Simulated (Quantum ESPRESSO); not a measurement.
# PtTe2: valence-band photoemission, part 11 of 16

Aim: the valence spectrum of PtTe2 from He I to hard X-rays, and which orbitals make each feature.

From the literature, measured:
- Band energy, type-II Dirac point, binding energy below Fermi level: 0.8 eV (ARPES (earlier work); rounded literature ARPES value quoted in the introduction). Quoted in “Topological Type-II Dirac Fermions Approaching the Fermi Level in a Transition Metal Dichalcogenide NiTe2”, 2018, arxiv:1808.07610.
- Band energy, type-II Dirac point, depth below the Fermi level: 0.8 eV (observed value quoted from earlier work; Rounded literature value quoted in passing; depth is relative to the Fermi level, so it depends on the doping of the cited sample.). Quoted in “Defect-induced helicity dependent terahertz emission in Dirac semimetal PtTe2 thin films”, 2024, pmc:10960839.
- Band energy, new 3D Dirac-like dispersion, seen near kz of D, relative to Fermi level: -1.4 eV (ARPES; flux-grown single crystal; Dirac-like feature marked by arrow in ARPES map; energy belongs to a kz near the bulk Dirac point D). “New three-dimensional dispersion in the type-II Dirac semimetals PtTe2 and PdTe2 revealed through Angle Resolved Photoemission Spectroscopy”, 2024, arxiv:2312.15371.

Quantum ESPRESSO 7.5; DFT, PBE, plane waves, ultrasoft GBRV pseudopotentials, scalar-relativistic (the session's first sound run).

So far. Step 9 (With spin–orbit coupling: bands): Of the bands kept, 6 cross the Fermi level on this path (spinor bands, one electron each). Step 10 (With LDA: self-consistent run): The run ends at a pressure of 3.18 GPa, with forces up to 0.85 eV/Å.

The database entry behind the starting cell differs from later determinations by our own check (about 0.4 % short, ideal inner coordinate), so it need not match the best structure at ambient conditions.

## 12. Projected DOS and spectra

Level of this step: DFT, LDA, plane waves, ultrasoft GBRV pseudopotentials, scalar-relativistic (Quantum ESPRESSO).

projwfc.x splits the states by atom and shell, which the spectra need, since each shell has its own cross section.

Contents of projwfc.in:

```
&projwfc
  prefix = 'pes'
  outdir = './tmp'
  filpdos = 'pes'
  ngauss = 0
  degauss = 0.00735
  DeltaE = 0.05
  Emin = -18.92
  Emax = 23.08
/
```

On the command line:

```console
> OMP_NUM_THREADS=1 mpirun -n 4 projwfc.x -nk 4 -in projwfc.in > projwfc.out
```

The program printed:

```text
[banner, memory and clock lines left out]
Program PROJWFC v.7.5 starts

          URL

     ./tmp/pes.save/

     IMPORTANT: XC functional enforced from input :
     Exchange-correlation= PZ
                           (   1   1   0   0   0   0   0)
     Any further DFT definition will be discarded
     Please, verify this is what you really want

     G-vector sticks info

     negative rho (up, down):  1.664E-01 0.000E+00

     Gaussian broadening (read from input): ngauss,degauss=   0    0.007350

     Calling projwave ....

  Problem Sizes
  natomwfc =           20
  nbnd     =           24
  nkstot   =          131
  npwx     =         2125
  nkb      =           44

     Atomic states used for projection
     (read from pseudopotential files):

     state #   1: atom   1 (Pt ), wfc  1 (l=1 m= 1)
     state #   2: atom   1 (Pt ), wfc  1 (l=1 m= 2)
     state #   3: atom   1 (Pt ), wfc  1 (l=1 m= 3)
     state #   4: atom   1 (Pt ), wfc  2 (l=2 m= 1)
     state #   5: atom   1 (Pt ), wfc  2 (l=2 m= 2)
     state #   6: atom   1 (Pt ), wfc  2 (l=2 m= 3)
     state #   7: atom   1 (Pt ), wfc  2 (l=2 m= 4)
     state #   8: atom   1 (Pt ), wfc  2 (l=2 m= 5)
     state #   9: atom   1 (Pt ), wfc  3 (l=0 m= 1)
     state #  10: atom   1 (Pt ), wfc  4 (l=1 m= 1)
     state #  11: atom   1 (Pt ), wfc  4 (l=1 m= 2)
     state #  12: atom   1 (Pt ), wfc  4 (l=1 m= 3)
     state #  13: atom   2 (Te ), wfc  1 (l=0 m= 1)
     state #  14: atom   2 (Te ), wfc  2 (l=1 m= 1)
     state #  15: atom   2 (Te ), wfc  2 (l=1 m= 2)
     state #  16: atom   2 (Te ), wfc  2 (l=1 m= 3)
     state #  17: atom   3 (Te ), wfc  1 (l=0 m= 1)
     state #  18: atom   3 (Te ), wfc  2 (l=1 m= 1)
     state #  19: atom   3 (Te ), wfc  2 (l=1 m= 2)
     state #  20: atom   3 (Te ), wfc  2 (l=1 m= 3)

 k =   0.0000000000  0.0000000000  0.0000000000
==== e(   1) =   -42.61311 eV ====
     psi = 0.497*[#   2]+0.497*[#   3]+0.001*[#  11]+0.001*[#  12]
    |psi|^2 = 1.000
==== e(   2) =   -42.61311 eV ====
     psi = 0.497*[#   2]+0.497*[#   3]+0.001*[#  11]+0.001*[#  12]
    |psi|^2 = 1.000
==== e(   3) =   -42.48382 eV ====
     psi = 0.998*[#   1]
    |psi|^2 = 1.000
==== e(   4) =    -3.33587 eV ====
     psi = 0.333*[#  13]+0.333*[#  17]+0.323*[#   9]+0.006*[#   4]+0.002*[#  14]
          +0.002*[#  18]
    |psi|^2 = 0.999
==== e(   5) =     0.18204 eV ====
     psi = 0.394*[#  13]+0.394*[#  17]+0.207*[#  10]+0.001*[#   1]
    |psi|^2 = 0.999
==== e(   6) =     4.15018 eV ====
     psi = 0.336*[#  14]+0.336*[#  18]+0.268*[#   4]+0.021*[#  13]+0.021*[#  17]
          +0.016*[#   9]
    |psi|^2 = 0.999
==== e(   7) =     4.93798 eV ====
     psi = 0.282*[#   7]+0.282*[#   8]+0.076*[#   5]+0.076*[#   6]+0.070*[#  15]
          +0.070*[#  16]+0.070*[#  19]+0.070*[#  20]
    |psi|^2 = 0.997
==== e(   8) =     4.93798 eV ====
     psi = 0.282*[#   7]+0.282*[#   8]+0.076*[#   5]+0.076*[#   6]+0.070*[#  15]
          +0.070*[#  16]+0.070*[#  19]+0.070*[#  20]
    |psi|^2 = 0.997
==== e(   9) =     7.06451 eV ====
     psi = 0.390*[#   5]+0.390*[#   6]+0.107*[#   7]+0.107*[#   8]
    |psi|^2 = 0.994
==== e(  10) =     7.06451 eV ====
     psi = 0.390*[#   5]+0.390*[#   6]+0.107*[#   7]+0.107*[#   8]
    |psi|^2 = 0.994
==== e(  11) =     8.35149 eV ====
     psi = 0.690*[#   4]+0.097*[#  14]+0.097*[#  18]+0.085*[#   9]+0.013*[#  13]
          +0.013*[#  17]
    |psi|^2 = 0.994
==== e(  12) =    10.43925 eV ====
     psi = 0.215*[#  15]+0.215*[#  16]+0.215*[#  19]+0.215*[#  20]+0.068*[#  11]
          +0.068*[#  12]
    |psi|^2 = 0.995
==== e(  13) =    10.43925 eV ====
     psi = 0.215*[#  15]+0.215*[#  16]+0.215*[#  19]+0.215*[#  20]+0.068*[#  11]
          +0.068*[#  12]
    |psi|^2 = 0.995
==== e(  14) =    12.20002 eV ====
     psi = 0.177*[#  15]+0.177*[#  16]+0.177*[#  19]+0.177*[#  20]+0.106*[#   7]
          +0.106*[#   8]+0.029*[#   5]+0.029*[#   6]
    |psi|^2 = 0.975
==== e(  15) =    12.20002 eV ====
     psi = 0.177*[#  15]+0.177*[#  16]+0.177*[#  19]+0.177*[#  20]+0.106*[#   7]
          +0.106*[#   8]+0.029*[#   5]+0.029*[#   6]
    |psi|^2 = 0.975
==== e(  16) =    12.35395 eV ====
     psi = 0.453*[#  14]+0.453*[#  18]+0.057*[#  10]+0.003*[#  13]+0.003*[#  17]

    |psi|^2 = 0.969
[...]
psi = 0.568*[#  10]+0.079*[#  13]+0.079*[#  17]+0.043*[#  14]+0.043*[#  18]

[...]
psi = 0.548*[#   9]+0.125*[#  13]+0.125*[#  17]+0.061*[#  14]+0.061*[#  18]
          +0.031*[#   4]
[...]
psi = 0.331*[#  11]+0.331*[#  12]+0.029*[#  15]+0.029*[#  16]+0.029*[#  19]
          +0.029*[#  20]+0.002*[#   2]+0.002*[#   3]
[...]
psi = 0.331*[#  11]+0.331*[#  12]+0.029*[#  15]+0.029*[#  16]+0.029*[#  19]
          +0.029*[#  20]+0.002*[#   2]+0.002*[#   3]
[...]
psi = 0.002*[#   9]+0.002*[#   4]
[...]
psi = 0.081*[#  11]+0.081*[#  12]+0.004*[#  15]+0.004*[#  16]+0.004*[#  19]
          +0.004*[#  20]
[...]
psi = 0.081*[#  11]+0.081*[#  12]+0.004*[#  15]+0.004*[#  16]+0.004*[#  19]
          +0.004*[#  20]
[...]
psi = 0.005*[#   7]+0.005*[#   8]
[...]
k =   0.0000000000  0.0000000000  0.0963756970
[...]
psi = 0.497*[#   2]+0.497*[#   3]+0.001*[#  11]+0.001*[#  12]
[...]
psi = 0.497*[#   2]+0.497*[#   3]+0.001*[#  11]+0.001*[#  12]
[...]
psi = 0.998*[#   1]
[...]
+0.010*[#  18]+0.006*[#   4]
[...]
+0.009*[#   9]+0.002*[#   4]+0.001*[#   1]
[...]
+0.011*[#   9]
[...]
+0.069*[#  16]+0.069*[#  19]+0.069*[#  20]
[...]
+0.069*[#  16]+0.069*[#  19]+0.069*[#  20]
[...]
psi = 0.388*[#   5]+0.388*[#   6]+0.108*[#   7]+0.108*[#   8]
[...]
psi = 0.388*[#   5]+0.388*[#   6]+0.108*[#   7]+0.108*[#   8]
[...]
+0.015*[#  17]
[...]
+0.058*[#  12]+0.003*[#   7]+0.003*[#   8]
[...]
+0.058*[#  12]+0.003*[#   7]+0.003*[#   8]
[...]
+0.023*[#   9]+0.001*[#   4]
[...]
+0.100*[#   8]+0.029*[#   5]+0.029*[#   6]+0.009*[#  11]+0.009*[#  12]

[...]
+0.100*[#   8]+0.029*[#   5]+0.029*[#   6]+0.009*[#  11]+0.009*[#  12]

[...]
+0.018*[#   9]
[...]
+0.032*[#   4]+0.022*[#  10]
[...]
psi = 0.998*[#   1]
[...]
+0.002*[#   8]+0.001*[#   1]+0.001*[#  11]+0.001*[#  12]
[...]
+0.001*[#  13]+0.001*[#  17]+0.001*[#  11]+0.001*[#  12]
[...]
+0.011*[#  18]+0.006*[#  11]+0.006*[#  12]+0.001*[#   4]
[...]
k =   0.0000000000  0.0962250449  0.2891270909
[...]
psi = 0.998*[#   1]
[...]
+0.002*[#   7]+0.002*[#   8]+0.001*[#  11]+0.001*[#  12]
[...]
+0.012*[#   4]+0.009*[#  10]+0.003*[#  13]+0.003*[#  17]
[...]
+0.010*[#  18]+0.006*[#  11]+0.006*[#  12]+0.001*[#   4]
[...]
k =   0.0000000000  0.0962250449 -0.3855027879
[...]
psi = 0.998*[#   1]
[...]
+0.001*[#  15]+0.001*[#  16]+0.001*[#  19]+0.001*[#  20]
[...]
k =   0.0000000000  0.1924500897  0.0000000000
[...]
psi = 0.498*[#   2]+0.498*[#   3]
[...]
psi = 0.997*[#   1]
[...]
+0.015*[#   7]+0.015*[#   8]+0.001*[#  14]+0.001*[#  18]
[...]
k =   0.0000000000  0.1924500897  0.0963756970
[...]
psi = 0.497*[#   2]+0.497*[#   3]
[...]
psi = 0.997*[#   1]
[...]
+0.005*[#  14]+0.005*[#  18]+0.001*[#   5]+0.001*[#   6]
[...]
k =   0.0000000000  0.1924500897  0.1927513940
[...]
psi = 0.497*[#   2]+0.497*[#   3]
[...]
psi = 0.997*[#   1]
[...]
+0.005*[#  11]+0.005*[#  12]+0.003*[#   4]+0.001*[#   1]
[...]
+0.002*[#  14]+0.002*[#  18]+0.001*[#   7]+0.001*[#   8]
[...]
k =   0.0000000000  0.1924500897  0.2891270909
[...]
psi = 0.497*[#   2]+0.497*[#   3]
[...]
psi = 0.497*[#   2]+0.497*[#   3]+0.002*[#  11]+0.002*[#  12]
[...]
psi = 0.997*[#   1]
[...]
+0.005*[#  11]+0.005*[#  12]+0.002*[#   4]+0.001*[#   1]
[...]
k =   0.0000000000  0.1924500897 -0.3855027879
[...]
psi = 0.497*[#   2]+0.497*[#   3]
[...]
psi = 0.497*[#   2]+0.497*[#   3]+0.002*[#  11]+0.002*[#  12]
[...]
psi = 0.997*[#   1]
[...]
psi = 0.002*[#   7]+0.002*[#   8]
[...]
k =   0.0000000000  0.2886751346  0.0000000000
[...]
psi = 0.497*[#   2]+0.497*[#   3]
[...]
psi = 0.996*[#   1]
[...]
psi = 0.005*[#   9]+0.003*[#  14]+0.003*[#  18]
[...]
k =   0.0000000000  0.2886751346  0.0963756970
[...]
psi = 0.497*[#   2]+0.497*[#   3]+0.001*[#  14]+0.001*[#  18]
[...]
psi = 0.996*[#   1]
[...]
+0.020*[#  19]+0.020*[#  20]+0.002*[#   7]+0.002*[#   8]
[...]
k =   0.0000000000  0.2886751346  0.1927513940
[...]
psi = 0.497*[#   2]+0.497*[#   3]+0.001*[#  14]+0.001*[#  18]
[...]
psi = 0.996*[#   1]
[...]
+0.017*[#  19]+0.017*[#  20]+0.002*[#   7]+0.002*[#   8]
[...]
+0.006*[#  18]+0.004*[#   7]+0.004*[#   8]+0.001*[#   9]
[...]
k =   0.0000000000  0.2886751346  0.2891270909
[...]
psi = 0.497*[#   2]+0.497*[#   3]+0.002*[#  14]+0.002*[#  18]
[...]
psi = 0.996*[#   1]
[...]
+0.011*[#   8]+0.010*[#   9]+0.001*[#   4]
[...]
psi = 0.193*[#  
[... cut ...]
[...]
+0.003*[#  17]+0.001*[#   7]+0.001*[#   8]
[...]
+0.011*[#  19]+0.011*[#  20]+0.001*[#  14]+0.001*[#  18]
[...]
k =  -0.0833333333  0.4330127019 -0.1927513940
[...]
psi = 0.496*[#   2]+0.496*[#   3]+0.002*[#  14]+0.002*[#  18]
[...]
+0.001*[#  20]+0.001*[#  11]+0.001*[#  12]
[...]
+0.001*[#   2]+0.001*[#   3]+0.001*[#   5]+0.001*[#   6]
[...]
+0.001*[#   3]+0.001*[#   7]+0.001*[#   8]
[...]
k =  -0.0833333333  0.4330127019 -0.2891270909
[...]
psi = 0.496*[#   2]+0.496*[#   3]+0.002*[#  14]+0.002*[#  18]
[...]
+0.001*[#  20]+0.001*[#  11]+0.001*[#  12]
[...]
+0.001*[#   5]+0.001*[#   6]+0.001*[#   2]+0.001*[#   3]
[...]
+0.005*[#  14]+0.005*[#  18]+0.001*[#   4]
[...]
+0.049*[#  14]+0.049*[#  18]+0.002*[#   4]+0.001*[#  10]
[...]
+0.007*[#  12]
[...]
+0.001*[#   7]+0.001*[#   8]
[...]
+0.004*[#   6]+0.002*[#   4]
[...]
+0.011*[#  20]+0.008*[#   9]
[...]
+0.002*[#   8]
[...]
+0.001*[#   9]
[...]
+0.015*[#  18]+0.011*[#   9]
[...]
psi = 0.004*[#  11]+0.004*[#  12]
[...]
+0.002*[#  14]+0.002*[#  18]
[...]
k =  -0.0833333333  0.5292377468 -0.0963756970
[...]
psi = 0.496*[#   2]+0.496*[#   3]+0.002*[#  14]+0.002*[#  18]
[...]
+0.002*[#  20]+0.001*[#  11]+0.001*[#  12]
[...]
+0.001*[#  20]
[...]
+0.001*[#   3]+0.001*[#  14]+0.001*[#  18]
[...]
psi = 0.366*[#  13]+0.366*[#  17]+0.044*[#   9]+0.039*[#   7]+0.039*[#   8]
[...]
+0.001*[#  10]
    |psi|^2 = 1.000
==== e(   6) =     4.13972 eV ====
     psi = 0.179*[#   9]+0.131*[#  15]+0.131*[#  16]+0.131*[#  19]+0.131*[#  20]
[...]
+0.004*[#  10]
    |psi|^2 = 0.995
==== e(   7) =     5.54179 eV ====
     psi = 0.280*[#   5]+0.280*[#   6]+0.066*[#   7]+0.066*[#   8]+0.066*[#  15]
[...]
+0.002*[#  17]
    |psi|^2 = 0.998
==== e(   8) =     6.04708 eV ====
     psi = 0.227*[#   4]+0.190*[#   7]+0.190*[#   8]+0.098*[#  14]+0.098*[#  18]
[...]
+0.004*[#  11]+0.004*[#  12]
    |psi|^2 = 0.991
==== e(   9) =     6.40591 eV ====
     psi = 0.144*[#  14]+0.144*[#  18]+0.106*[#   7]+0.106*[#   8]+0.081*[#   9]
          +0.062*[#  15]+0.062*[#  16]+0.062*[#  19]+0.062*[#  20]+0.032*[#   4]
          +0.032*[#  10]+0.026*[#  11]+0.026*[#  12]+0.020*[#  13]+0.020*[#  17]
          +0.005*[#   5]+0.005*[#   6]+0.001*[#   2]+0.001*[#   3]
    |psi|^2 = 0.995
==== e(  10) =     7.06844 eV ====
     psi = 0.100*[#   5]+0.100*[#   6]+0.093*[#  15]+0.093*[#  16]+0.093*[#  19]
          +0.093*[#  20]+0.077*[#  14]+0.077*[#  18]+0.048*[#   7]+0.048*[#   8]
          +0.043*[#  11]+0.043*[#  12]+0.028*[#  13]+0.028*[#  17]+0.019*[#  10]
          +0.007*[#   4]+0.003*[#   9]
    |psi|^2 = 0.996
==== e(  11) =     7.41167 eV ====
     psi = 0.277*[#   4]+0.266*[#   7]+0.266*[#   8]+0.067*[#   5]+0.067*[#   6]
          +0.026*[#   9]+0.005*[#  15]+0.005*[#  16]+0.005*[#  19]+0.005*[#  20]
          +0.002*[#  11]+0.002*[#  12]+0.001*[#  14]+0.001*[#  18]+0.001*[#  13]
          +0.001*[#  17]
    |psi|^2 = 0.997
==== e(  12) =     7.57768 eV ====
     psi = 0.288*[#   4]+0.082*[#  15]+0.082*[#  16]+0.082*[#  19]+0.082*[#  20]
          +0.076*[#  10]+0.059*[#   7]+0.059*[#   8]+0.054*[#   5]+0.054*[#   6]
          +0.018*[#  14]+0.018*[#  18]+0.009*[#  13]+0.009*[#  17]+0.009*[#  11]
          +0.009*[#  12]+0.004*[#   9]
    |psi|^2 = 0.997
==== e(  13) =     7.95112 eV ====
```

The job ended after 1.5 s (4 MPI ranks of Arm Neoverse V1, shared host; 6.3 s of CPU time).

Numbers from this step:

```
share of occupied states in no projected shell : 0.0039 of the occupied states in the window
DOS at the Fermi level                         : 1.153 states/eV/cell
```

The DOS has structure finer than the step of the table below, so its rows give means over 1 eV, whole bins alone (the curve runs from -16.1 to 7.43 eV). Peaks (eV: height): total -12.0: 3.46, -5.8: 4.39, -4.3: 6.58, -3.7: 6.2; Pt 5d -5.7: 2.42, -4.3: 4.75, -3.7: 5.38; Te 5p -6.6: 1.40, -5.8: 1.65, -1.8: 1.77, 1.5: 1.50; Te 5s -12.0: 2.49; Pt 6p 5.2: 0.635, 5.9: 0.581, 6.5: 0.883, 7.1: 0.740.

Table of DOS by E, zero at the Fermi level; means over each step; values in states/eV/cell:

```tsv
E (eV)	total	Pt 5d	Te 5p	Te 5s	Pt 6p	Pt 6s
-15	9.8e-4	5.7e-6	1.3e-5	6.3e-4	2.9e-5	3.0e-4
-14	0.417	0.00327	0.0232	0.241	0.0650	0.0842
-13	0.964	0.0234	0.0468	0.568	0.238	0.0861
-12	2.34	0.202	0.0522	1.66	0.391	0.0355
-11	0.277	0.0223	0.00458	0.211	0.0378	0.00103
-10	0	0	0	0	0	0
-9	0	0	0	0	0	0
-8	0.0125	0.00223	0.00792	2.2e-4	5.5e-5	0.00204
-7	1.36	0.312	0.781	0.0387	0.0393	0.186
-6	3.41	1.67	1.41	0.0626	0.170	0.0867
-5	2.59	1.37	0.906	0.0974	0.101	0.101
-4	4.12	3.12	0.696	0.0811	0.107	0.100
-3	2.76	1.37	1.03	0.0812	0.182	0.0848
-2	2.15	0.629	1.22	0.0745	0.194	0.0225
-1	1.22	0.165	0.858	0.0466	0.129	0.0119
0	1.10	0.273	0.649	0.0865	0.0562	0.0193
1	1.82	0.403	1.17	0.0905	0.0780	0.0339
2	1.42	0.272	1.03	0.0340	0.0436	0.0161
3	0.570	0.0206	0.168	0.0212	0.0683	0.199
4	1.45	0.0379	0.393	0.0618	0.275	0.439
5	1.62	0.0220	0.261	0.0954	0.435	0.207
6	1.53	0.0113	0.132	0.0695	0.485	0.0389
```

Maxima picked by a test of local sharpness, so broad peaks and shoulders can be missing; peaks within 0.45 eV of a curve's cut are left out. Valence peaks, by row:

```tsv
photon energy (eV)	binding energy (eV)	height (% of the maximum within 13 eV)	main shell	its share (%)
21.2	5.695	77.82	Pt 5d	70.13
21.2	4.295	100	Pt 5d	83.59
21.2	3.645	94.34	Pt 5d	88.66
21.2	0.1952	13.1	Te 5p	59.37
150	12.05	50.7	Te 5s	88.21
150	5.695	75.48	Pt 5d	71.67
150	4.295	100	Pt 5d	82.84
150	3.645	94.42	Pt 5d	87.78
150	0.1952	13.13	Te 5p	45.51
1487	12.05	23.09	Te 5s	74.2
1487	5.695	72.71	Pt 5d	79.74
1487	4.295	100	Pt 5d	88.79
1487	3.645	96.37	Pt 5d	92.18
1487	0.1952	10.76	Pt 5d	51.17
5950	12.05	38.48	Te 5s	83.09
5950	5.695	74.64	Pt 5d	74.23
5950	4.295	100	Pt 5d	84.84
5950	3.645	95.4	Pt 5d	88.98
5950	0.1952	12.2	Te 5p	43.96
```

Spectra as before, but with a recipe of its own (widths, and in some runs the light), which changes peak heights and what is resolved: Gaussian 0.35 eV, Lorentzian 0.1 eV plus 0.05 times the binding energy, unpolarised light, analyser at 90°, Fermi edge at 300 K; some photon energies differ too.

Side by side:

```tsv
quantity	this run	base run	difference
DOS at the Fermi level (states/eV/cell)	1.1531	1.1349	0.0182
```

(Part 11 of 16 ends here.)

[Logs are printed without paths, hosts, clocks, repeated set-up lines and the standing remarks that a program may print on its own settings, such as how far it seeks lower states.]

[Hosts, paths, dates, database ids (printed as entryN), source tags and the programs' standing remarks are cut or masked in the printed files.]

[Maps of the electrostatic potential energy from the unnamed code leave out the sawtooth potential of an applied field or a dipole correction, so their vacuum need not be flat; work functions include it.]

[Peak lists hold at most the 14 tallest peaks of each spectrum; further lines can be left out.]
